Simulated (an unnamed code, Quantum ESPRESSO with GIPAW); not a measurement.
# K3ScF6: from the crystal structure to its NMR spectrum, part 2 of 2

Wanted: NMR shieldings and quadrupolar couplings for each site of K3ScF6.

Quantum ESPRESSO with GIPAW; PBEsol.

So far. Step 2 (Self-consistent run): It converged in 11 cycles to an estimated accuracy of 9e-11 Ry, on 4 irreducible k-points.

## Step 3: Magnetic response

Level of this step: DFT, PBEsol, plane-wave PAW (pslibrary 1.0.0 recipes), scalar-relativistic, GIPAW shieldings (Quantum ESPRESSO with GIPAW).

The job finds the current that a weak uniform field induces (applied as a long wave, q_gipaw) and the field that this current makes at each nucleus. On atoms with p or d valence electrons much of the paramagnetic part arises close to the nucleus, where the PAW partial waves rebuild the true states. pawproj makes the reconstruction use the PAW data sets' own projectors.

Contents of nmr.in:

```
&inputgipaw
  job = 'nmr'
  prefix = 'x'
  tmp_dir = './tmp/'
  restart_mode = 'from_scratch'
  verbosity = 'low'
  q_gipaw = 0.01
  spline_ps = .true.
  conv_threshold = 1.0d-14
  use_nmr_macroscopic_shape = .false.
  pawproj(1) = .true.
  pawproj(2) = .true.
  pawproj(3) = .true.
/
```

On the command line:

```
$ mpirun -np 4 gipaw.x -in nmr.in > nmr.out
```

What it wrote:

```text
[banner, memory and clock lines left out]
[a note of our patched build left out]

     Parallelizing q-star over 1 images

     IMPORTANT: XC functional enforced from input :
     Exchange-correlation= PBESOL
                           (   1   4  10   8   0   0   0)
     Any further DFT definition will be discarded
     Please, verify this is what you really want

     Check: negative core charge=   -0.000004
[...]
projs nearly linearly dependent: l=0  n1,n2= 1, 2  s=  0.99583929
[...]
alpha_pv=     90.2865 eV

     spline_ps is .false., expect some extrapolation errors

     q-space interpolation up to    72.00 Rydberg

     GIPAW job: nmr
     NMR macroscopic correction: no
[...]
Computing the magnetic susceptibility     isolve=0    ethr=  0.1000E-13
     Starting from scratch
     k-point #    1 of     4      pool #  1
[...]
End of magnetic susceptibility calculation

     f-sum rule (1st term):
           -74.5937          0.0000          0.0000
             0.0000        -74.5937          0.0000
             0.0000          0.0000        -74.5937

     f-sum rule (2nd term):
            -2.8111          0.0000          0.0000
             0.0000         -2.8111          0.0000
             0.0000          0.0000         -2.8111

     f-sum rule (should be   -77.3871):
           -77.4048          0.0000          0.0000
             0.0000        -77.4048          0.0000
             0.0000          0.0000        -77.4048

[... susceptibilities left out ...]
     Contributions to the NMR chemical shifts: -------------------------------

     Macroscopic shape contribution in ppm:                    0.00
             0.0000          0.0000          0.0000
             0.0000          0.0000          0.0000
             0.0000          0.0000          0.0000

     Core contribution in ppm:

     Atom  1  Sc  pos: (  0.000000  0.000000  0.000000)  core sigma:        1336.06
     Atom  2  K   pos: (  0.707107  0.707107  0.707107)  core sigma:        1192.38
     Atom  3  K   pos: (  0.353553  0.353553  0.353553)  core sigma:        1192.38
     Atom  4  K   pos: (  1.060660  1.060660  1.060660)  core sigma:        1192.38
     Atom  5  F   pos: (  0.707107  0.707107  1.097573)  core sigma:         305.83
     Atom  6  F   pos: (  0.707107  1.097573  0.707107)  core sigma:         305.83
     Atom  7  F   pos: (  0.707107  0.316640  0.707107)  core sigma:         305.83
     Atom  8  F   pos: (  1.097573  0.707107  0.707107)  core sigma:         305.83
     Atom  9  F   pos: (  0.707107  0.707107  0.316640)  core sigma:         305.83
     Atom 10  F   pos: (  0.316640  0.707107  0.707107)  core sigma:         305.83

     Bare contribution in ppm:

     Atom  1  Sc  pos: (  0.000000  0.000000  0.000000)  bare sigma:           6.34
[...]
Atom  2  K   pos: (  0.707107  0.707107  0.707107)  bare sigma:         116.44
[...]
Atom  3  K   pos: (  0.353553  0.353553  0.353553)  bare sigma:         129.23
[...]
Atom  4  K   pos: (  1.060660  1.060660  1.060660)  bare sigma:         129.23
[...]
Atom  5  F   pos: (  0.707107  0.707107  1.097573)  bare sigma:          68.46
[...]
Atom  6  F   pos: (  0.707107  1.097573  0.707107)  bare sigma:          68.46
[...]
Atom  7  F   pos: (  0.707107  0.316640  0.707107)  bare sigma:          68.46
[...]
Atom  8  F   pos: (  1.097573  0.707107  0.707107)  bare sigma:          68.46
[...]
Atom  9  F   pos: (  0.707107  0.707107  0.316640)  bare sigma:          68.46
[...]
Atom 10  F   pos: (  0.316640  0.707107  0.707107)  bare sigma:          68.46
[...]
Diamagnetic contribution in ppm:

     Atom  1  Sc  pos: (  0.000000  0.000000  0.000000)  dia sigma:          -9.52
[...]
Atom  2  K   pos: (  0.707107  0.707107  0.707107)  dia sigma:          -3.51
[...]
Atom  3  K   pos: (  0.353553  0.353553  0.353553)  dia sigma:          -3.50
[...]
Atom  4  K   pos: (  1.060660  1.060660  1.060660)  dia sigma:          -3.50
[...]
Atom  5  F   pos: (  0.707107  0.707107  1.097573)  dia sigma:          43.06
[...]
Atom  6  F   pos: (  0.707107  1.097573  0.707107)  dia sigma:          43.06
[...]
Atom  7  F   pos: (  0.707107  0.316640  0.707107)  dia sigma:          43.06
[...]
Atom  8  F   pos: (  1.097573  0.707107  0.707107)  dia sigma:          43.06
[...]
Atom  9  F   pos: (  0.707107  0.707107  0.316640)  dia sigma:          43.06
[...]
Atom 10  F   pos: (  0.316640  0.707107  0.707107)  dia sigma:          43.06
[...]
Paramagnetic contribution in ppm:

     Atom  1  Sc  pos: (  0.000000  0.000000  0.000000)  para sigma:        -192.92
[...]
Atom  2  K   pos: (  0.707107  0.707107  0.707107)  para sigma:        -251.34
[...]
Atom  3  K   pos: (  0.353553  0.353553  0.353553)  para sigma:        -167.10
[...]
Atom  4  K   pos: (  1.060660  1.060660  1.060660)  para sigma:        -167.10
[...]
Atom  5  F   pos: (  0.707107  0.707107  1.097573)  para sigma:          78.74
[...]
Atom  6  F   pos: (  0.707107  1.097573  0.707107)  para sigma:          78.74
[...]
Atom  7  F   pos: (  0.707107  0.316640  0.707107)  para sigma:          78.74
[...]
Atom  8  F   pos: (  1.097573  0.707107  0.707107)  para sigma:          78.74
[...]
Atom  9  F   pos: (  0.707107  0.707107  0.316640)  para sigma:          78.74
[...]
Atom 10  F   pos: (  0.316640  0.707107  0.707107)  para sigma:          78.74
[...]
Paramagnetic US occ-occ contribution in ppm:

     Atom  1  Sc  pos: (  0.000000  0.000000  0.000000)  para_oo sigma:          -7.28
[...]
Atom  2  K   pos: (  0.707107  0.707107  0.707107)  para_oo sigma:          -3.17
[...]
Atom  3  K   pos: (  0.353553  0.353553  0.353553)  para_oo sigma:          -0.36
[...]
Atom  4  K   pos: (  1.060660  1.060660  1.060660)  para_oo sigma:          -0.36
[...]
Atom  5  F   pos: (  0.707107  0.707107  1.097573)  para_oo sigma:           2.65
[...]
Atom  6  F   pos: (  0.707107  1.097573  0.707107)  para_oo sigma:           2.65
[...]
Atom  7  F   pos: (  0.707107  0.316640  0.707107)  para_oo sigma:           2.65
[...]
Atom  8  F   pos: (  1.097573  0.707107  0.707107)  para_oo sigma:           2.65
[...]
Atom  9  F   pos: (  0.707107  0.707107  0.316640)  para_oo sigma:           2.65
[...]
Atom 10  F   pos: (  0.316640  0.707107  0.707107)  para_oo sigma:           2.65
[...]
Paramagnetic US L_R Q_R contribution in ppm:

     Atom  1  Sc  pos: (  0.000000  0.000000  0.000000)  para_lq sigma:        -389.07
[...]
Atom  2  K   pos: (  0.707107  0.707107  0.707107)  para_lq sigma:          98.68
[...]
Atom  3  K   pos: (  0.353553  0.353553  0.353553)  para_lq sigma:         105.53
[...]
Atom  4  K   pos: (  1.060660  1.060660  1.060660)  para_lq sigma:         105.53
[...]
Atom  5  F   pos: (  0.707107  0.707107  1.097573)  para_lq sigma:        -321.98
[...]
Atom  6  F   pos: (  0.707107  1.097573  0.707107)  para_lq sigma:        -321.98
[...]
Atom  7  F   pos: (  0.707107  0.316640  0.707107)  para_lq sigma:        -321.98
[...]
Atom  8  F   pos: (  1.097573  0.707107  0.707107)  para_lq sigma:        -321.98
[...]
Atom  9  F   pos: (  0.707107  0.707107  0.316640)  para_lq sigma:        -321.98
[...]
Atom 10  F   pos: (  0.316640  0.707107  0.707107)  para_lq sigma:        -321.98
[...]
Total NMR chemical shifts in ppm: ---------------------------------------
     (adopting the Simpson convention for anisotropy and asymmetry)-----------

     Atom  1  Sc  pos: (  0.000000  0.000000  0.000000)  Total sigma:         743.61
           743.6083         -0.0000         -0.0000
            -0.0000        743.6083          0.0000
            -0.0000         -0.0000        743.6083

     Sc      1    anisotropy:      0.00    eta:    0.0000
[...]
Atom  2  K   pos: (  0.707107  0.707107  0.707107)  Total sigma:        1149.50
          1149.4962         -0.0000         -0.0000
            -0.0000       1149.4962          0.0000
            -0.0000          0.0000       1149.4962

     K       2    anisotropy:     -0.00    eta:    0.0000
[...]
Atom  3  K   pos: (  0.353553  0.353553  0.353553)  Total sigma:        1256.18
          1256.1840         -0.0000         -0.0000
            -0.0000       1256.1840          0.0000
            -0.0000          0.0000       1256.1840

     K       3    anisotropy:      0.00    eta:    0.0000
[...]
Atom  4  K   pos: (  1.060660  1.060660  1.060660)  Total sigma:        1256.18
[... its tensor is left out ...]
     Atom  5  F   pos: (  0.707107  0.707107  1.097573)  Total sigma:         176.76
            83.5399          0.0000          0.0000
            -0.0000         83.5399          0.0000
             0.0000          0.0000        363.1857

     F       5    anisotropy:    279.65    eta:    0.0000
[...]
Atom  6  F   pos: (  0.707107  1.097573  0.707107)  Total sigma:         176.76
[... its tensor is left out ...]
     Atom  7  F   pos: (  0.707107  0.316640  0.707107)  Total sigma:         176.76
[... its tensor is left out ...]
     Atom  8  F   pos: (  1.097573  0.707107  0.707107)  Total sigma:         176.76
[... its tensor is left out ...]
     Atom  9  F   pos: (  0.707107  0.707107  0.316640)  Total sigma:         176.76
[... its tensor is left out ...]
     Atom 10  F   pos: (  0.316640  0.707107  0.707107)  Total sigma:         176.76
[... its tensor is left out ...]
```

The f-sum rule is met to 0.018 of 77.4 (0.02 %). Converged shieldings require that this miss be small, but a small miss does not prove them.

From the symmetric part of each tensor, with principal values σ11 ≤ σ22 ≤ σ33: σ_iso is their mean, the span is σ33 − σ11 and the skew 3(σ_iso − σ22)/span. (gipaw.x prints an anisotropy in another convention.)

| site | atom no. | atoms in cell | σ_iso (ppm) | span (ppm) | skew |
| --- | --- | --- | --- | --- | --- |
| Sc | 1 | 1 | 744 | 0 | - |
| K(1) | 2 | 1 | 1149.5 | 0.0 | - |
| K(2) | 3 | 2 | 1256.2 | 0.0 | - |
| F | 5 | 6 | 176.8 | 279.6 | 1.00 |

The macroscopic shape term is switched off. For a spherical sample the valence susceptibility of this run would add about 7 ppm to every site, a rough estimate, since the susceptibility converges slowly and lacks part of the PAW terms. Differences within the crystal don't depend on it, but shieldings of different compounds can't be compared to better than a few ppm without it.

Sc, K(1) and K(2) sit on cubic site symmetry, where the tensor must be isotropic. An axis of order three or more runs through F, so two principal values coincide and the skew is ±1. In this run the largest span is that of F (site symmetry 4mm), with principal values 83.5, 83.5 and 363.2 ppm.

How the isotropic values are made up (ppm). The core part is that of the free atom's core; bare is the current of the smooth valence states; the last two are what the PAW spheres add to the diamagnetic and the paramagnetic current:

| site | core | bare | reconstruction, dia | reconstruction, para |
| --- | --- | --- | --- | --- |
| Sc | 1336.1 | 6.3 | -9.5 | -589.3 |
| K(1) | 1192.4 | 116.4 | -3.5 | -155.8 |
| K(2) | 1192.4 | 129.2 | -3.5 | -61.9 |
| F | 305.8 | 68.5 | 43.1 | -240.6 |

The quadrupolar nuclei (45Sc and 39K) sit on sites where the field gradient vanishes by symmetry, so they have no quadrupolar coupling.

## Step 4: Sites, surroundings and shifts

Spectra are read against a reference compound, and shifts rise as shieldings fall. A slope other than one corrects for the functional's tendency to overstate or understate differences of shielding.

Shifts follow from reference lines fitted to measured solids with this functional and these files. 19F bound to cations with low empty d or f shells (Ca, Sc, Ti, La and kin; for O also their heavier kin), which semilocal functionals deshield too much: δ = (44.2 − σ) / 1.409, zero at CFCl3, fitted to 5 measured values, from CaF2, LaF3 and ScF3, with a scatter of 5.3 ppm r.m.s., on σ without the shape term. Kinds of site that fitted badly were split off after the misses were seen, so the scatter is that of the points kept.

Covalently bonded atoms count as neighbours within 1.18 times the sum of their radii. Otherwise a cation's neighbours lie within 1.2 times its shortest bond (1.3 for large cations, each anion's radius taken off where they differ), and an anion's are the cations that count it.

| site | atom no. | atoms in cell | surroundings | bonds (Å) | δ_iso (ppm) |
| --- | --- | --- | --- | --- | --- |
| Sc | 1 | 1 | ScF6 | 2.003 | - |
| K(1) | 2 | 1 | KF6 | 2.469 | - |
| K(2) | 3 | 2 | KF12 | 3.171 | - |
| F | 5 | 6 | bound to ScK5 | 2.00 to 3.17 | -94.0 |

By surroundings the K shieldings are 6-coordinate: 1149.5; 12-coordinate: 1256.2 ppm.

Simulated spectrum: 19F MAS at 100 kHz, 9.4 T (376.7 MHz), lines broadened by 2 ppm; rigid lattice, with dipolar and J couplings left out. Lines over 1.5 % of the strongest (ppm: area): 171.4: 0.02, -94.0: 1.00, -359.5: 0.02. Spinning sidebands lie 265.4 ppm apart.

## Step 5: Other settings and structures

Each row names what was changed: another mesh tests the sampling of the zone; another cell volume at fixed fractional coordinates shows the pull of bond length.

Changes of σ_iso (ppm) against the run above (PBEsol, cutoffs 60 and 410 Ry, mesh 3×3×3).

| run | f-sum miss | Sc | K(1) | K(2) | F |
| --- | --- | --- | --- | --- | --- |
| mesh 4×4×4 | 0.017 | +0.1 | +0.1 | +0.1 | +0.1 |
| volume × 1.040 | 0.018 | +3.4 | +12.4 | +5.5 | +1.7 |

The largest move is +12.4 ppm, on K(1), from volume × 1.040.

## Step 6: What came out

| Quantity | Value |
| --- | --- |
| 19F shift | -94.0 ppm |
| 45Sc shielding without shape term | 744 ppm |
| 39K shielding without shape term | 1149.5, 1256.2 ppm |

19F has one site (bound to ScK5), with isotropic shift -94.0 ppm. Going to mesh 4×4×4 changes no isotropic shielding by more than 0.12 ppm, so the main run is converged in that respect. A higher cutoff was not carried through on these files. Semilocal functionals place the empty 3d states of Sc too low, which is known to deshield neighbouring F too much. This build of gipaw.x prints that it is not audited and that its numbers are no references by themselves. It also reports spline_ps as false although the input sets it; why was not traced.

[Banner, clock, file and message-heading lines were taken out of the pw.x and gipaw.x logs.]

[Logs are printed without paths, hosts, clocks, repeated set-up lines and the standing remarks that a program may print on its own settings, such as how far it seeks lower states.]

[Hosts, paths, dates, database ids (printed as entryN), source tags and the programs' standing remarks are cut or masked in the printed files.]

[Where no reference line passes its bar on scatter, no shift is given, so a measured shift of this compound may stand uncompared.]

[This study's Quantum ESPRESSO runs used a patched development version (8.0dev).]
